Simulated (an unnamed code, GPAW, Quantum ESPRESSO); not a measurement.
# Bands by layer and vacuum level of the (001) face of ScSi2 (slab Sc3Si4), part 7 of 7

Aim: the bands that angle-resolved photoemission would see on the (001) face of ScSi2 (slab Sc3Si4), and the vacuum level.

unnamed code, Quantum ESPRESSO 7.5 and GPAW 26.7.0; DFT, PBEsol, plane-wave PAW, default files, scalar-relativistic (the session's first sound run).

So far, work function, upper face (eV): 3.89 in steps 2, 3 and 5.

**9. GPAW with atomic orbitals**

This step: DFT, PBEsol, PAW datasets of GPAW, numerical atomic orbitals (LCAO), scalar-relativistic (GPAW 26.7.0).

An atomic-orbital basis pays off in large cells; this run shows what it costs in accuracy.

The input, run.py:

```python
import json
import numpy as np
from ase import Atoms
from ase.parallel import paropen
from gpaw import GPAW, PW, FermiDirac, Mixer, MixerDif, setup_paths

setup_paths.insert(0, '.')
atoms = Atoms(['Sc', 'Si', 'Si', 'Sc', 'Si', 'Si', 'Sc'],
              cell=[[3.66, 0.0, 0.0], [-1.83, 3.169653, 0.0], [0.0, 0.0, 21.74]],
              scaled_positions=[[-0.0, -0.0, 0.667802], [0.333333, 0.666667, 0.586938], [0.666667, 0.333333, 0.586938], [0.0, 0.0, 0.5], [0.333333, 0.666667, 0.413062], [0.666667, 0.333333, 0.413062], [0.0, -0.0, 0.332198]],
              pbc=(True, True, True))
params = dict(mode='lcao',
              xc='PBEsol',
              kpts={'size': (12, 12, 1), 'gamma': True},
              occupations=FermiDirac(0.05),
              nbands=-8,
              maxiter=200,
              txt='gs.txt',
              basis='dzp',
              h=0.2,
              mixer=Mixer(0.05, 8, 80))
atoms.calc = calc = GPAW(**params)
atoms.get_potential_energy()
ef = calc.get_fermi_level()
nk, ns = len(calc.get_ibz_k_points()), calc.get_number_of_spins()
out = dict(free=atoms.get_potential_energy(force_consistent=True), ef=ef, nel=calc.get_number_of_electrons(), cell=atoms.cell[:], frac=atoms.get_scaled_positions(wrap=False),
           eig=[[calc.get_eigenvalues(k, s) for k in range(nk)] for s in range(ns)], forces=atoms.get_forces(apply_constraint=False))
out['v'] = calc.get_electrostatic_potential().mean(axis=(0, 1))
out['site_potential'] = calc.get_atomic_electrostatic_potentials()
dos = calc.dos(shift_fermi_level=False)
e = ef + np.arange(-30, 12, 0.05)
out['e'], out['dos'] = e - ef, dos.raw_dos(e, width=0.15)
kpts = [[0.333333, 0.333333, 0.0], [0.316667, 0.316667, 0.0], [0.3, 0.3, 0.0], [0.283333, 0.283333, 0.0], ..., [0.35, 0.3, 0.0]]  # list cut here
bands = calc.fixed_density(kpts=kpts, symmetry='off', txt='bands.txt')
out['band_e'] = [[bands.get_eigenvalues(k, s) for k in range(len(kpts))] for s in range(ns)]
bands.write('bands.gpw', mode='all')
with paropen('out.json', 'w') as f:
    json.dump(out, f, default=lambda a: a.tolist())
```

Command:

```
> gpaw-setup -f PBEsol Sc > setup.log
> gpaw-setup -f PBEsol Si > setup.log
> OMP_NUM_THREADS=1 mpirun -n 4 gpaw python run.py > run.log
```

Numbers of over 12 decimals in the logs are rounded to 6 here.

Log:

```text
__  _  _
 | _ |_)|_||  |
 |__||  | ||/\| - 26.7.0

units:  Angstrom and eV
cores:  4
OpenMP: True

Versions:

Paths:

Git-hashes:

OMP_NUM_THREADS: 1

Environment variables:
  GPAW_CPUPY:          False
  GPAW_DEBUG:          False
  GPAW_MPI_BACKEND:    cgpaw
  GPAW_MPI_OPTIONS:    None
  GPAW_NO_C_EXTENSION: False
  GPAW_NO_GPU_MPI:     False
  GPAW_TRACE:          False
  GPAW_USE_GPUS:       False

Input parameters:
  mode=LCAO(),
  basis={'default': 'dzp'},
  h=0.2,
  kpts=MonkhorstPack(size=(12, 12, 1), gamma=True),
  maxiter=200,
  mixer=Pulay(name='pulay', nmaxold=8, beta=0.05, weight=80, sigma=0.015, g_ss=None),
  nbands=-8,
  occupations=Occupations(name='fermi-dirac', width=0.05, fixmagmom=False),
  xc=XC(name='PBEsol')

       Sc
        Si
            Si

       Sc
        Si  Si

       Sc

Atoms  # Å, Bohr magnetons
|   | symbol |         x |        y |         z |    initial magnetic moments |
|---|--------|-----------|----------|-----------|-----------------------------|
| 0 |     Sc |  0.000000 | 0.000000 | 14.518015 | ( 0.0000,  0.0000,  0.0000) |
| 1 |     Si | -0.000002 | 2.113103 | 12.760032 | ( 0.0000,  0.0000,  0.0000) |
| 2 |     Si |  1.830002 | 1.056550 | 12.760032 | ( 0.0000,  0.0000,  0.0000) |
| 3 |     Sc |  0.000000 | 0.000000 | 10.870000 | ( 0.0000,  0.0000,  0.0000) |
| 4 |     Si | -0.000002 | 2.113103 |  8.979968 | ( 0.0000,  0.0000,  0.0000) |
| 5 |     Si |  1.830002 | 1.056550 |  8.979968 | ( 0.0000,  0.0000,  0.0000) |
| 6 |     Sc |  0.000000 | 0.000000 |  7.221985 | ( 0.0000,  0.0000,  0.0000) |

Unit cell  # Å
| periodic |         x |        y |         z |   lengths |     angles |
|----------|-----------|----------|-----------|-----------|------------|
|      yes |  3.660000 | 0.000000 |  0.000000 |  3.660000 |  90.000000 |
|      yes | -1.830000 | 3.169653 |  0.000000 |  3.660000 |  90.000000 |
|      yes |  0.000000 | 0.000000 | 21.740000 | 21.740000 | 120.000000 |

Number of symmetries: 4
Symmetry operations  # r_c * U_cc + t_c -> r_c
|   | kind |            matrix            |
|---|------|------------------------------|
| 0 |  E   |  1, 0, 0,  0, 1, 0,  0, 0, 1 |
| 1 |  σ   |  1, 0, 0,  0, 1, 0,  0, 0,-1 |
| 2 |  C2  | -1, 0, 0,  0,-1, 0,  0, 0, 1 |
| 3 |  i   | -1, 0, 0,  0,-1, 0,  0, 0,-1 |

BZ-sampling:
  Number of BZ points: 144
  Number of IBZ points: 74

  Monkhorst-Pack size: [12, 12, 1]
  Monkhorst-Pack shift: [0.041667, 0.041667, 0.0]

K-points  # in reciprocal-cell coordinates
|     |                                coordinates |     weight |
|-----|--------------------------------------------|------------|
|   0 | ( -0.00000000,  -0.00000000,   0.00000000) | 0.00694444 |
|   1 | ( -0.00000000,   0.08333333,   0.00000000) | 0.01388889 |
|   2 | ( -0.00000000,   0.16666667,   0.00000000) | 0.01388889 |
|   3 | ( -0.00000000,   0.25000000,   0.00000000) | 0.01388889 |
|   4 | ( -0.00000000,   0.33333333,   0.00000000) | 0.01388889 |
|   5 | ( -0.00000000,   0.41666667,   0.00000000) | 0.01388889 |
|   6 | ( -0.00000000,   0.50000000,   0.00000000) | 0.00694444 |
|   7 | (  0.08333333,  -0.41666667,   0.00000000) | 0.01388889 |
|   8 | (  0.08333333,  -0.33333333,   0.00000000) | 0.01388889 |
|   9 | (  0.08333333,  -0.25000000,   0.00000000) | 0.01388889 |
| ... |                                            |            |
[...]
basis functions: 139
Spin-components: 1 (collinear spins)
Bands:           32
Projectors:      38
Spin-degeneracy: 2
Datatype:        <class 'complex'>

  Storage: CPU
  Wave functions: 5_266_432 bytes (1_316_608 per core)

Parallelization:
  kpt:    4
  domain: 1
  band:   1

Density:
  Valence electrons: 49.0
  Components: 1
  Grid points: [ 16  16 108]
  Charge: 0.0  # |e|

Potential:
  Grid points: [ 16  16 108]

species:
  Sc:
    name:    Scandium
    Z:       21.0
    valence: 11
    core:    10
    charge:  0.0  # [|e|]
    compensation charges:
      type: gauss
      rc: 0.39  # [Å]
      lmax: 2
    cutoffs:
      filter: 2.14  # [Å]
      core: 1.08  # [Å]
    projectors
    | kind |    occ | energy [eV] | rcut [Å] |
    |------|--------|-------------|----------|
    |   3s |  2.000 |     -54.868 |    1.228 |
    |   4s |  2.000 |      -4.188 |    1.228 |
    |   3p |  6.000 |     -33.549 |    1.281 |
    |   4p |  0.000 |      -1.451 |    1.281 |
    |   3d |  1.000 |      -3.246 |    1.196 |
    |    d |        |      23.966 |    1.196 |

    LCAO basis set for Sc:
      Name: dzp
      File: Sc.dzp.basis.gz
      Number of radial functions: 11
      Number of spherical harmonics: 29
        l=0, rc=3.6250 Bohr: 3s-sz confined orbital
        l=0, rc=10.2500 Bohr: 4s-sz confined orbital
        l=1, rc=4.1406 Bohr: 3p-sz confined orbital
        l=1, rc=13.3438 Bohr: 4p-sz confined orbital
        l=2, rc=7.4062 Bohr: 3d-sz confined orbital
        l=0, rc=2.1719 Bohr: 3s-dz split-valence wave
        l=0, rc=6.2812 Bohr: 4s-dz split-valence wave
        l=1, rc=2.5938 Bohr: 3p-dz split-valence wave
        l=1, rc=8.2500 Bohr: 4p-dz split-valence wave
        l=2, rc=4.3906 Bohr: 3d-dz split-valence wave
        l=1, rc=10.2500 Bohr: p-type Gaussian polarization
      Number of RI-basis functions 0

  Si:
    name:    Silicon
[...]
Storage: CPU
  Wave functions: 5_266_432 bytes (1_316_608 per core)

Parallelization:
  kpt:    4
  domain: 1
  band:   1

Density:
  Valence electrons: 49.0
  Components: 1
  Grid points: [ 16  16 108]
  Charge: 0.0  # |e|

Potential:
  Grid points: [ 16  16 108]

species:
  Sc:
    name:    Scandium
    Z:       21.0
    valence: 11
    core:    10
    charge:  0.0  # [|e|]
    compensation charges:
      type: gauss
      rc: 0.39  # [Å]
      lmax: 2
    cutoffs:
      filter: 2.14  # [Å]
      core: 1.08  # [Å]
    projectors
    | kind |    occ | energy [eV] | rcut [Å] |
    |------|--------|-------------|----------|
    |   3s |  2.000 |     -54.868 |    1.228 |
    |   4s |  2.000 |      -4.188 |    1.228 |
    |   3p |  6.000 |     -33.549 |    1.281 |
    |   4p |  0.000 |      -1.451 |    1.281 |
    |   3d |  1.000 |      -3.246 |    1.196 |
    |    d |        |      23.966 |    1.196 |

    LCAO basis set for Sc:
      Name: dzp
      File: Sc.dzp.basis.gz
      Number of radial functions: 11
      Number of spherical harmonics: 29
        l=0, rc=3.6250 Bohr: 3s-sz confined orbital
        l=0, rc=10.2500 Bohr: 4s-sz confined orbital
        l=1, rc=4.1406 Bohr: 3p-sz confined orbital
        l=1, rc=13.3438 Bohr: 4p-sz confined orbital
        l=2, rc=7.4062 Bohr: 3d-sz confined orbital
        l=0, rc=2.1719 Bohr: 3s-dz split-valence wave
        l=0, rc=6.2812 Bohr: 4s-dz split-valence wave
        l=1, rc=2.5938 Bohr: 3p-dz split-valence wave
        l=1, rc=8.2500 Bohr: 4p-dz split-valence wave
        l=2, rc=4.3906 Bohr: 3d-dz split-valence wave
        l=1, rc=10.2500 Bohr: p-type Gaussian polarization
      Number of RI-basis functions 0

  Si:
    name:    Silicon
    Z:       14.0
    valence: 4
    core:    10
    charge:  0.0  # [|e|]
    compensation charges:
      type: gauss
      rc: 0.33  # [Å]
      lmax: 2
    cutoffs:
      filter: 1.86  # [Å]
      core: 2.06  # [Å]
    projectors
    | kind |    occ | energy [eV] | rcut [Å] |
    |------|--------|-------------|----------|
    |   3s |  2.000 |     -10.768 |    1.058 |
    |   3p |  2.000 |      -4.057 |    1.058 |
    |    s |        |      16.444 |    1.058 |
    |    p |        |      23.155 |    1.058 |
    |    d |        |       0.000 |    1.058 |

    LCAO basis set for Si:
      Name: dzp
      File: Si.dzp.basis.gz
      Number of radial functions: 5
      Number of spherical harmonics: 13
        l=0, rc=6.8594 Bohr: 3s-sz confined orbital
        l=1, rc=9.0625 Bohr: 3p-sz confined orbital
        l=0, rc=3.8906 Bohr: 3s-dz split-valence wave
        l=1, rc=5.2344 Bohr: 3p-dz split-valence wave
        l=2, rc=9.0625 Bohr: d-type Gaussian polarization
      Number of RI-basis functions 0

Reference energy: -93779.073723  # eV

eigensolver:
  <gpaw.new.lcao.eigensolver.LCAOEigensolver object at 0x4a3354274f80>
density mixing:
  Pulay-Mixer
  Linear mixing parameters: 0.05
  Old densities: 8
  Fourier metric: weight=80, sigma=0.015

occupation numbers:
  Fermi-Dirac:
    width: 0.0500  # eV

FastPoissonSolver using
    Stencil: 8*3+1=25 point O(h^6) finite-difference Laplacian
    FFT axes: [np.int64(0), np.int64(1), np.int64(2)]
    FST axes: []

xc functional:
  name: PBEsol with 2 nearest neighbor stencil
interpolation: tri-quintic # 5. degree polynomial

convergence criteria:
- Maximum [total energy] change in last 3 cyles: 0.0005 eV / valence electron
- Maximum integral of absolute [dens]ity change: 0.0001 electrons / valence electron
- Maximum integral of absolute [eigenst]ate change: 4e-08 eV^2 / valence electron
maximum number of iterations: 200

SCF iterations
|iter     |      energy | eigst |  dens |
|---------|-------------|-------|-------|
|iter:   1|  -36.794407 |      c|       |
|iter:   2|  -36.625820 |      c| -1.24 |
|iter:   3|  -36.431186 |      c| -1.29 |
|iter:   4|  -36.411902 |      c| -1.44 |
|iter:   5|  -36.463414 |      c| -1.52 |
|iter:   6|  -36.457849 |      c| -1.99 |
|iter:   7|  -36.461768c|      c| -2.03 |
|iter:   8|  -36.463840c|      c| -2.47 |
|iter:   9|  -36.457156c|      c| -2.42 |
|iter:  10|  -36.456940c|      c| -2.89 |
|iter:  11|  -36.457082c|      c| -3.08 |
|iter:  12|  -36.456629c|      c| -3.05 |
|iter:  13|  -36.456659c|      c| -3.86 |
|iter:  14|  -36.456636c|      c| -3.70 |
|iter:  15|  -36.456633c|      c| -4.38c|

Converged in 15 steps
Energy contributions relative to reference atoms: (reference = -93779.073723)

Energy contributions:
  Kinetic:          86.998388
  Coulomb:         -63.850643
  Zero:              0.201395
  External:          0.000000
  Xc:              -59.785562
  Entropy:          -0.040421
  Spinorbit:         0.000000
  ----------------------------
  Free energy:     -36.476843
  Extrapolated:    -36.456633

dipole moment: (-14.692442, -25.448056, -0.000000)  # |e|*Ang

Fermi level: 2.034
Eigenvalues  # (at kpt = [-0.000, -0.000, 0.000])
| band index |      eig [eV] | occ [0-2] |
|------------|---------------|-----------|
|          0 |       -47.657 |     2.000 |
|        ... |               |           |
|         19 |        -1.003 |     2.000 |
|         20 |        -0.101 |     2.000 |
|         21 |         0.956 |     2.000 |
|         22 |         0.956 |     2.000 |
|         23 |         1.548 |     2.000 |
|         24 |         1.734 |     1.995 |
|         25 |         1.734 |     1.995 |
|         26 |         2.015 |     1.190 |
|         27 |         2.518 |     0.000 |
|         28 |         2.518 |     0.000 |
|         29 |         2.621 |     0.000 |
|         30 |         3.522 |     0.000 |
|         31 |         3.543 |     0.000 |

No gap
No difference between direct/indirect transitions

Forces  # eV/Ang
|        x |        y |        z |
|----------|----------|----------|
|  0.00000 |  0.00000 |  0.22044 |  # Sc   0
|  0.00120 | -0.00069 | -0.02886 |  # Si   1
| -0.00120 |  0.00069 | -0.02886 |  # Si   2
|  0.00000 |  0.00000 |  0.00000 |  # Sc   3
|  0.00120 | -0.00069 |  0.02886 |  # Si   4
| -0.00120 |  0.00069 |  0.02886 |  # Si   5
|  0.00000 |  0.00000 | -0.22044 |  # Sc   6

```

Numbers from this step:

```
free energy               : -36.48 eV
Fermi energy              : 2.034 eV
work function, upper face : 3.874 eV
work function, lower face : 3.874 eV
DOS at the Fermi level    : 4.766 states/eV/cell
```

A(k,E), total over k along the path and E. Zero: Fermi level.

Values in eV⁻¹, 12 rows by 16 columns, each cell a mean:
```
2.53 1.87 1.36 2.69 3.66 2.51 2.22 2.34 3.33 4.47 4.04 2.53 2.17 2.27 2.42 2.55
3.36 2.88 2.97 2.22 1.87 3.56 3.83 3.98 3.47 3.03 1.72 2.04 2.36 2.55 3.07 3.38
1.44 2.42 2.63 3.61 4.74 4.16 4.02 3.85 3.40 1.93 2.11 1.57 1.17 1.25 1.16 1.40
0.23 0.39 1.71 2.42 1.99 2.30 2.58 2.52 2.50 2.50 0.81 0.46 0.45 0.49 0.78 0.23
0.49 1.11 1.11 1.10 1.15 1.21 1.23 1.22 1.29 1.70 2.38 1.40 0.88 1.58 0.93 0.44
2.05 1.33 0.68 0.19 0.22 0.47 1.39 0.80 0.33 0.33 0.96 1.95 1.85 0.97 1.18 2.07
2.05 1.31 0.76 0.22 0.38 2.27 3.38 3.14 1.31 0.36 0.44 1.35 2.29 2.32 2.26 2.14
0.34 1.02 0.79 1.24 2.18 2.03 0.51 1.24 2.01 2.71 2.21 1.40 1.40 1.05 0.63 0.29
0.10 0.21 1.12 2.07 2.27 1.51 1.06 1.14 2.21 0.88 1.79 2.30 2.00 1.10 0.15 0.10
0.13 0.38 1.75 1.71 1.70 0.29 0.28 0.27 0.78 1.83 0.59 0.20 0.21 1.24 0.73 0.13
1.14 1.67 0.64 1.43 0.82 1.03 0.97 1.00 0.98 1.37 0.36 0.07 0.07 0.14 1.45 1.16
1.11 0.38 0.93 0.75 0.10 0.15 0.24 0.19 0.11 0.31 1.19 0.06 0.04 0.05 0.23 1.09
```
Columns: k along the path (Å⁻¹) from 0 to 2.71; rows upwards: E (eV) from -7.7 to 1.61.

Peaks of A(k,E) at the labelled points: for each region the eleven nearest the zero at most, each over 6 % of that point's highest, and the highest may be left out; weight and spread sum the levels within three half widths or 0.3 eV, so near peaks share levels. Peaks of the spectral function, the first 40 of 71 rows:

```csv
point,weight on,E (eV),A (1/eV),weight near the peak,rms spread of levels (eV)
K,total,-7.28,2.3,1,0
K,total,-6.76,2.305,1,0
K,total,-3.42,4.412,2,0
K,total,-2.6,4.423,2,0
K,total,0.16,5.416,4,0.136
K,total,0.4,5.46,4,0.136
K,total,1.3,3.159,3,0.175
K,top,-7.28,0.855,0.369,0
K,top,-6.76,0.926,0.405,0
K,top,-3.42,1.096,0.491,0
K,top,-2.6,1.323,0.6,0
K,top,0.16,2.46,1.856,0.136
K,top,0.4,2.542,1.856,0.136
K,top,1.3,1.102,1.108,0.171
K,middle,-7.28,0.591,0.261,0
K,middle,-6.76,0.452,0.189,0
K,middle,-3.42,2.22,1.018,0
K,middle,-2.6,1.777,0.801,0
K,middle,0.14,0.497,0.288,0.13
K,middle,1.3,0.955,0.783,0.181
Γ,total,-6.78,2.169,1,0
Γ,total,-5.16,2.216,1,0
Γ,total,-3.46,4.804,4,0.215
Γ,total,-3.04,4.845,4,0.215
Γ,total,-2.14,2.463,1,0
Γ,total,-1.08,4.722,2,0
Γ,total,-0.3,5.979,4,0.167
Γ,total,0.5,6.296,3,0.049
Γ,total,1.5,4.458,2,0.011
Γ,top,-6.78,0.573,0.262,0
Γ,top,-5.16,0.783,0.353,0
Γ,top,-3.46,1.752,1.555,0.214
Γ,top,-3.04,1.993,1.555,0.214
Γ,top,-2.14,0.871,0.349,0
Γ,top,-1.08,1.58,0.652,0
Γ,top,-0.3,2.599,1.779,0.168
Γ,top,0.52,2.078,0.985,0.051
Γ,top,1.5,1.611,0.722,0.011
Γ,middle,-6.78,1.023,0.476,0
Γ,middle,-5.16,0.651,0.294,0
```

The planar mean, electrostatic potential oscillates, so the rows of the table below give means over windows of 2.11 Å about each position, cut where the curve ends. Its maxima inside the range that stand out by 2 % of the span (Å: eV): 8.0: -4.92, 10.1: -3.66, 11.7: -3.66, 13.8: -4.92. Its minima: 7.2: -11.8, 9.0: -23.2, 10.9: -11.6, 12.8: -23.2, 14.5: -11.8.

From the Fermi level. Planar mean, electrostatic potential against z; means over each step:

```csv
z (Å),"planar mean, electrostatic potential (eV)"
1.05,3.87
3.17,3.86
5.28,2.59
7.39,-7.26
9.50,-11.9
11.61,-9.46
13.72,-11.4
15.83,-0.0293
17.94,3.81
20.05,3.87
```

The DOS has structure finer than the step of the table below, so its rows give means over 0.5 eV, whole bins alone (the curve runs from -15 to 0.8 eV). Peaks (eV: height): -4.90: 3.90, -3.80: 3.31, -3.40: 2.74, -1.80: 4.05, -1.00: 3.43, -0.40: 5.63, 0.30: 7.63.

The DOS by E, zero at the Fermi level; means over each step:

```csv
E (eV),DOS (states/eV/cell)
-14.5,0
-14.0,0.0323
-13.5,0.486
-13.0,1.05
-12.5,1.21
-12.0,1.29
-11.5,1.30
-11.0,1.67
-10.5,0.855
-10.0,0.240
-9.5,1.12
-9.0,1.37
-8.5,1.06
-8.0,0.878
-7.5,0.608
-7.0,1.15
-6.5,1.61
-6.0,2.26
-5.5,1.97
-5.0,3.44
-4.5,2.94
-4.0,2.73
-3.5,2.32
-3.0,1.76
-2.5,1.44
-2.0,3.48
-1.5,2.23
-1.0,2.70
-0.5,4.51
0.0,5.39
0.5,5.54
```

Levels are drawn here with a half width of 0.15 eV, so heights of A(k,E) don't compare between steps with other widths.

**10. Cross-check between programs**

Each program ran the same cell and functional with its own potentials and basis. Levels are from each run's zero of energy. The LCAO run uses a double-zeta polarised basis, which isn't converged: its levels can miss those of plane waves by tenths of an eV or more, filled ones included.

```csv
quantity,unnamed code,QE,GPAW LCAO
"work function, upper face (eV)",3.89,3.89,3.87
level at K (eV),-2.57,-2.57,-2.60
level at K (eV),0.14,0.14,0.14
level at K (eV),0.41,0.41,0.41
level at K (eV),1.28,1.28,1.28
level at Γ (eV),-0.49,-0.49,-0.49
level at Γ (eV),-0.28,-0.28,-0.30
level at Γ (eV),-0.04,-0.04,-0.02
level at Γ (eV),0.49,0.49,0.48
level at M (eV),-0.57,-0.57,-0.57
level at M (eV),0.46,0.46,0.46
level at M (eV),0.49,0.48,0.49
level at M (eV),1.06,1.06,1.06
```

**11. What came out**

| Property | Result |
| --- | --- |
| work function | 3.89 eV |
| states held at the top | 0.41 eV at K (48 % on each face); 0.46 eV at M (50 % on each face); 0.49 eV at M (50 % on each face) |
| Sc 3d centre of the filled part above −10 eV, from the plotted curve, layer 1 | -1.96 eV |
| Sc 3d centre of the filled part above −10 eV, from the plotted curve, layer 3 | -2.65 eV |

In words: The Fermi level of the (001) face of ScSi2 (slab Sc3Si4) lies 3.89 eV below the vacuum. 3 levels of weight over 0.3 between −3.0 and 1.4 eV at the labelled points keep to the outer layers (over 36 % in the top region, under 6 % in the middle), as surface states do (in so thin a slab a quantum-well level with a node in the middle can look the same); of these the nearest to the zero is at 0.41 eV (K), an empty state that only inverse or two-photon photoemission would see. At 21.2 eV the valence spectrum has its highest listed peaks within 10.8 eV at 0.4 eV (Sc 3d) and 1.8 eV (Sc 3d). At 1486.7 eV the valence spectrum has its highest listed peaks within 13 eV at 0.5 eV (mixed, Sc 4s leading), 1.9 eV (mixed, Sc 3d leading), 4.8 eV (Si 3p), 8.9 eV (Si 3s) and 11.3 eV (Si 3s), and the deeper Sc 3p line at 28.2 eV is higher still (without the spin–orbit splitting that a measurement shows). The shell named is the one with most of the intensity, cross sections included, not always the one with most states there. In the main run, from 1486.7 eV towards hard X-rays the Si 3s share grows by 13 points, as its cross section falls more slowly with photon energy than those of the shells it gains on. The plane-wave programs agree on the work function, upper face to 0.01 eV. Over the 12 levels in this table, those of QE differ from the unnamed code's by 0.001 eV on average and 0.004 eV at most, matching each to the nearest level within 0.3 eV. Over the 12 levels in this table, those of GPAW LCAO differ from the unnamed code's by 0.009 eV on average and 0.030 eV at most, matching each to the nearest level within 0.3 eV. Small or evenly spaced maxima in the DOS and spectra can be ripples of the k-mesh or the slab's few quantum-well levels. The slab's own atoms span 7.3 Å, so bulk bands appear as a few quantum-well levels, and states of the two faces can mix.

[Logs are printed without paths, hosts, clocks, repeated set-up lines and the standing remarks that a program may print on its own settings, such as how far it seeks lower states.]

[Hosts, paths, dates, database ids (printed as entryN), source tags and the programs' standing remarks are cut or masked in the printed files.]

[Maps of the electrostatic potential energy from the unnamed code leave out the sawtooth potential of an applied field or a dipole correction, so their vacuum need not be flat; work functions include it.]
